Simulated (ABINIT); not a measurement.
# TlBiSe2 (R-3m): G0W0 with ABINIT, start to end

Wanted: ground state, empty states, screening and self-energy for TlBiSe2 (R-3m).

Main program and level: ABINIT 10.8.3; PBEsol and many-body steps on it, plane waves.

## 1. Set-up

The structure is trigonal, space group R-3m (No. 166). The conventional cell has a = 4.282 Å, b = 4.282 Å, c = 22.755 Å, α = 90.00°, β = 90.00°, γ = 120.00°. Nearest to Tl lie 6 Se at 3.28 Å. Nearest to Bi lie 6 Se at 2.97 Å. Se has 3 Bi at 2.97 Å and 3 Tl at 3.28 Å nearest. Farther neighbours and most contacts between anions are not listed.

Coordinates:

```cif
data_structure
_symmetry_space_group_name_H-M 'P 1'
_symmetry_Int_Tables_number 1
_cell_length_a 7.9778
_cell_length_b 7.9778
_cell_length_c 7.9778
_cell_angle_alpha 31.137
_cell_angle_beta 31.137
_cell_angle_gamma 31.137
_cell_volume 120.46
loop_
_atom_site_label
_atom_site_type_symbol
_atom_site_fract_x
_atom_site_fract_y
_atom_site_fract_z
_atom_site_occupancy
Tl1 Tl 0.50000 0.50000 0.50000 1
Bi2 Bi 0.00000 0.00000 0.00000 1
Se3 Se 0.73880 0.73880 0.73880 1
Se4 Se 0.26120 0.26120 0.26120 1
```

The cell and positions are those that the Materials Project relaxed with its own functionals (PBE, PBE+U or r2SCAN), kept fixed. Spin-orbit coupling is left out unless a step names it.

## 2. Ground state

This step: ABINIT 10.8.3; DFT, PBEsol, plane waves, norm-conserving pseudopotentials.

The ground-state density comes first.

Input file run.abi:

```
acell 3*1.0 Angstrom
rprim 
  2.141164201300 1.236201728000 7.584980690000
  -2.141164201300 1.236201728000 7.584980690000
  0.000000000000 -2.472403456000 7.584980690000
ntypat 3
znucl 81 83 34
natom 4
typat 1 2 3 3
xred 
  0.500000000000 0.500000000000 0.500000000000
  0.000000000000 0.000000000000 0.000000000000
  0.738803630000 0.738803630000 0.738803630000
  0.261196370000 0.261196370000 0.261196370000
pp_dirpath "pseudos"
pseudos "Tl.upf, Bi.upf, Se.upf"
ecut 48
ngkpt 4 4 4
nshiftk 1
shiftk 0 0 0
kptopt 1
chksymbreak 0
nband 52
occopt 1
tolvrs 1e-08
nstep 60
prtwf 0
optforces 0
optstress 0
indata_prefix "in"
outdata_prefix "out"
tmpdata_prefix "tmp"
```

Run with:

```bash
> OMP_NUM_THREADS=1 mpirun -n 4 abinit run.abi > log
```

Numbers of over 12 decimals in the logs are rounded to 6 here.

Log:

```text
.Version 10.8.3 of ABINIT. v10.8.2 released Aug 2026.

 Symmetries : space group R-3 m (#166); Bravais hR (rhombohedral)
================================================================================
 Values of the parameters that define the memory need of the present run
     intxc =       0    ionmov =       0      iscf =       7    lmnmax =       6
     lnmax =       6     mgfft =      96  mpssoang =       3    mqgrid =    3001
     natom =       4  nloc_mem =       1    nspden =       1   nspinor =       1
    nsppol =       1      nsym =      12    n1xccc =    2501    ntypat =       3
    occopt =       1   xclevel =       2
-    mband =          52        mffmem =           1         mkmem =           4
       mpw =       12936          nfft =      884736          nkpt =          13
================================================================================
  Rough estimation (10% accuracy) of disk space for files :
================================================================================

--------------------------------------------------------------------------------
------------- Echo of variables that govern the present computation ------------
--------------------------------------------------------------------------------
 -outvars: echo values of preprocessed input variables --------
            acell      1.8897261259E+00  1.8897261259E+00  1.8897261259E+00 Bohr

      chksymbreak           0
             ecut      4.80000000E+01 Hartree
-          fftalg         312

              ixc     -116133
              kpt      0.00000000E+00  0.00000000E+00  0.00000000E+00
                       2.50000000E-01  0.00000000E+00  0.00000000E+00
                       5.00000000E-01  0.00000000E+00  0.00000000E+00
                       2.50000000E-01  2.50000000E-01  0.00000000E+00
                       5.00000000E-01  2.50000000E-01  0.00000000E+00
                      -2.50000000E-01  2.50000000E-01  0.00000000E+00
                       5.00000000E-01  5.00000000E-01  0.00000000E+00
                       2.50000000E-01  2.50000000E-01  2.50000000E-01
                       5.00000000E-01  2.50000000E-01  2.50000000E-01
                      -2.50000000E-01  2.50000000E-01  2.50000000E-01
                       5.00000000E-01  5.00000000E-01  2.50000000E-01
[...]
kptrlatt        4    0    0      0    4    0      0    0    4
          kptrlen      3.23697114E+01
P           mkmem           4
            natom           4
            nband          52
            ngfft          96      96      96
             nkpt          13
            nstep          60
             nsym          12
           ntypat           3
              occ      2.000000  2.000000  2.000000  2.000000  2.000000  2.000000
                       2.000000  2.000000  2.000000  2.000000  2.000000  2.000000
                       2.000000  2.000000  2.000000  2.000000  2.000000  2.000000
                       2.000000  2.000000  2.000000  2.000000  2.000000  2.000000
                       2.000000  2.000000  2.000000  2.000000  2.000000  2.000000
                       2.000000  2.000000  2.000000  2.000000  2.000000  2.000000
                       2.000000  2.000000  2.000000  2.000000  2.000000  2.000000
                       2.000000  2.000000  2.000000  2.000000  0.000000  0.000000
                       0.000000  0.000000  0.000000  0.000000
        optforces           0
        optstress           0
            prtwf           0
            rprim      2.1411642013E+00  1.2362017280E+00  7.5849806900E+00
[...]
spgroup         166

           tolvrs      1.00000000E-08

             xred      5.0000000000E-01  5.0000000000E-01  5.0000000000E-01
[...]
znucl       81.00000   83.00000   34.00000

================================================================================

 chkinp: Checking input parameters for consistency.

================================================================================
== DATASET  1 ==================================================================
-   mpi_nproc: 4, omp_nthreads: 1 (-1 if OMP is not activated)

--- !DatasetInfo
iteration_state: {dtset: 1, }
dimensions: {natom: 4, nkpt: 13, mband: 52, nsppol: 1, nspinor: 1, nspden: 1, mpw: 12936, }
cutoff_energies: {ecut:  48.0, pawecutdg:  -1.0, }
electrons: {nelect:   9.20000000E+01, charge:   0.00000000E+00, occopt:   1.00000000E+00, tsmear:   1.00000000E-02, }

 Real(R)+Recip(G) space primitive vectors, cartesian coordinates (Bohr,Bohr^-1):
 R(1)=  4.0462139  2.3360827 14.3335362  G(1)=  0.1235723  0.0713445  0.0232555
 R(2)= -4.0462139  2.3360827 14.3335362  G(2)= -0.1235723  0.0713445  0.0232555
 R(3)=  0.0000000 -4.6721654 14.3335362  G(3)=  0.0000000 -0.1426890  0.0232555
 Unit cell volume ucvol=  8.1290848E+02 bohr^3
 Angles (23,13,12)=  3.11371524E+01  3.11371524E+01  3.11371524E+01 degrees

 getcut: wavevector=  0.0000  0.0000  0.0000  ngfft=  96  96  96
         ecut(hartree)=     48.000   => boxcut(ratio)=   2.04178

--- Pseudopotential description ------------------------------------------------
- Tl Generated using ONCVPSP code by D. R. Hamann
- 81.00000  21.00000  180301                  znucl, zion, pspdat
12 -116133 2 -1 2008                          pspcod,pspxc,lmax,lloc,mmax
     nproj     2     2     2
  pspatm : epsatm=   25.94155489
         --- l  ekb(1:nproj) -->
[...]
pspatm: atomic psp has been read  and splines computed

- Bi Generated using ONCVPSP code by D. R. Hamann
- 83.00000  23.00000  180301                  znucl, zion, pspdat
12 -116133 2 -1 1472                          pspcod,pspxc,lmax,lloc,mmax
     nproj     2     2     2
  pspatm : epsatm=   28.42398882
         --- l  ekb(1:nproj) -->
[...]
pspatm: atomic psp has been read  and splines computed

- Se Generated using ONCVPSP code by D. R. Hamann
- 34.00000  24.00000  180301                  znucl, zion, pspdat
12 -116133 2 -1 1198                          pspcod,pspxc,lmax,lloc,mmax
     nproj     2     2     2
  pspatm : epsatm=   25.27915816
         --- l  ekb(1:nproj) -->
[...]
pspatm: atomic psp has been read  and splines computed

   9.65299512E+03                                ecore*ucvol(ha*bohr**3)
--------------------------------------------------------------------------------

_setup2: Arith. and geom. avg. npw (full set) are   12910.203   12910.193

================================================================================

--- !BeginCycle
iteration_state: {dtset: 1, }
solver: {iscf: 7, nstep: 60, nline: 4, wfoptalg: 0, }
tolerances: {tolvrs: 1.00E-08, }

     iter   Etot(hartree)      deltaE(h)  residm     vres2
 ETOT  1  -1093.9856572852    -1.094E+03 1.085E+00 2.178E+03
 ETOT  2  -1099.6363315454    -5.651E+00 1.778E-02 4.489E+03
 ETOT  3  -1099.7293998963    -9.307E-02 2.774E-03 8.233E+02
 ETOT  4  -1099.7437874824    -1.439E-02 9.451E-04 1.709E+02
 ETOT  5  -1099.7474604884    -3.673E-03 1.057E-03 9.620E+00
 ETOT  6  -1099.7476466406    -1.862E-04 2.021E-04 3.084E-01
 ETOT  7  -1099.7476523871    -5.746E-06 1.795E-04 3.315E-02
 ETOT  8  -1099.7476531204    -7.333E-07 7.978E-05 2.023E-03
 ETOT  9  -1099.7476531459    -2.553E-08 7.620E-04 3.129E-04
 ETOT 10  -1099.7476531520    -6.046E-09 6.617E-04 3.312E-07
 ETOT 11  -1099.7476531521    -9.754E-11 3.140E-03 4.205E-08
 ETOT 12  -1099.7476531520     8.913E-11 3.349E-04 2.398E-09

 At SCF step   12       vres2   =  2.40E-09 < tolvrs=  1.00E-08 =>converged.

--- !ResultsGS
iteration_state: {dtset: 1, }
comment   : Summary of ground state results
lattice_vectors:
- [  4.0462139,   2.3360827,  14.3335362, ]
- [ -4.0462139,   2.3360827,  14.3335362, ]
- [  0.0000000,  -4.6721654,  14.3335362, ]
lattice_lengths: [  15.07579,   15.07579,   15.07579, ]
lattice_angles: [ 31.137,  31.137,  31.137, ] # degrees, (23, 13, 12)
lattice_volume:   8.1290848E+02
convergence: {deltae:  8.913E-11, res2:  2.398E-09, residm:  3.349E-04, diffor:  0.000E+00, }
etotal    :  -1.09974765E+03
entropy   :   0.00000000E+00
fermie    :   2.30618568E-01
cartesian_stress_tensor: null
pressure_GPa: null
xred      :
- [  5.0000E-01,   5.0000E-01,   5.0000E-01, Tl]
- [  0.0000E+00,   0.0000E+00,   0.0000E+00, Bi]
- [  7.3880E-01,   7.3880E-01,   7.3880E-01, Se]
- [  2.6120E-01,   2.6120E-01,   2.6120E-01, Se]
cartesian_forces: null
force_length_stats: {min: null, max: null, mean: null, }

 Integrated electronic density in atomic spheres:
 ------------------------------------------------
 Atom  Sphere_radius  Integrated_density
[...]
4        2.00000         21.19094923
================================================================================

 ----iterations are completed or convergence reached----

 Mean square residual over all n,k,spin=   51.207E-08; max=  33.489E-05
 reduced coordinates (array xred) for    4 atoms
       0.500000000000      0.500000000000      0.500000000000
       0.000000000000      0.000000000000      0.000000000000
       0.738803630000      0.738803630000      0.738803630000
       0.261196370000      0.261196370000      0.261196370000
 rms dE/dt=  0.0000E+00; max dE/dt=  0.0000E+00; dE/dt below (all hartree)
    1       0.000000000000      0.000000000000      0.000000000000
    2       0.000000000000      0.000000000000      0.000000000000
    3       0.000000000000      0.000000000000      0.000000000000
    4       0.000000000000      0.000000000000      0.000000000000

 cartesian coordinates (angstrom) at end:
    1      0.000000     0.000000    11.377471
    2      0.000000     0.000000     0.000000
    3      0.000000    -0.000000    16.811434
    4     -0.000000     0.000000     5.943508
 length scales=  1.889726125908  1.889726125908  1.889726125908 bohr
              =  1.000000000000  1.000000000000  1.000000000000 angstroms
 prteigrs : about to open file out_EIG
 Fermi (or HOMO) energy (hartree) =   0.23062   Average Vxc (hartree)=  -0.36725
 Eigenvalues (hartree) for nkpt=  13  k points:
 kpt#   1, nband= 52, wtk=  0.01563, kpt=  0.0000  0.0000  0.0000 (reduced coord)
  -7.38285   -7.38285   -5.41740   -5.16567   -5.16567   -5.16553   -5.16553   -5.16552
  -5.16552   -4.40953   -3.13997   -3.13997   -3.13994   -2.39047   -2.39047   -2.38960
  -1.50455   -1.50455   -1.50455   -1.50455   -1.50454   -1.50454   -1.50438   -1.50438
  -1.50438   -1.50438   -0.61449   -0.61449   -0.61427   -0.61395   -0.61395   -0.28058
  -0.22570   -0.16598   -0.16598   -0.16464   -0.16347   -0.16347   -0.11270    0.02639
   0.15851    0.16030    0.16030    0.18375    0.18375    0.23062    0.23582    0.29115
   0.29115    0.41479    0.43501    0.43501
 prteigrs : prtvol=0 or 1, do not print more k-points.

--- !EnergyTerms
iteration_state     : {dtset: 1, }
comment             : Components of total free energy in Hartree
kinetic             :  4.10162413950972E+02
hartree             :  4.12265557860309E+02
xc                  : -1.27236864729727E+02
Ewald energy        : -5.04152698537031E+02
psp_core            :  1.18746395284975E+01
local_psp           : -1.15796547266804E+03
non_local_psp       : -1.44695228556947E+02
total_energy        : -1.09974765315197E+03
total_energy_eV     : -2.99256581630293E+04
band_energy         : -1.81632056566603E+02

== END DATASET(S) ==============================================================
================================================================================

 -outvars: echo values of variables after computation  --------
           etotal     -1.0997476532E+03
            nband          52
             nkpt          13
          spgroup         166
 [... the other variables as echoed above ...]

 Calculation completed.
```

Wall time 4.9 min (4 MPI ranks of Arm Neoverse V1, shared host); peak memory 1.6 GiB.

This step gave:

```
total energy               : -29925.6582 eV
gap                        : 0.1415 eV
k of the valence top       : 0, 0, 0
k of the conduction bottom : 0, 0, 0
least direct gap           : 0.1415 eV
```

The gap is direct, at Γ.

[end of part 1 of 3]

[Paths, hosts, dates, memory and timing lines, banners, echoed tables and standing remarks are left out of the program output.]

[Logs are printed without paths, hosts, clocks, repeated set-up lines and the standing remarks that a program may print on its own settings, such as how far it seeks lower states.]

[Runs of the session that timed out or met a known fault of the program may be left out.]

[Hosts, paths, dates, database ids (printed as entryN), source tags and the programs' standing remarks are cut or masked in the printed files.]

[G0W0 gaps are taken among the corrected bands and points alone; a level outside them can change the order at an edge.]

[Where the unnamed code stands beside ABINIT at settings called matched, ABINIT's density can come from a denser mesh and the files from another edition; pairs whose starting gaps differed by over 0.03 eV were left out, so agreement reads better than it is.]
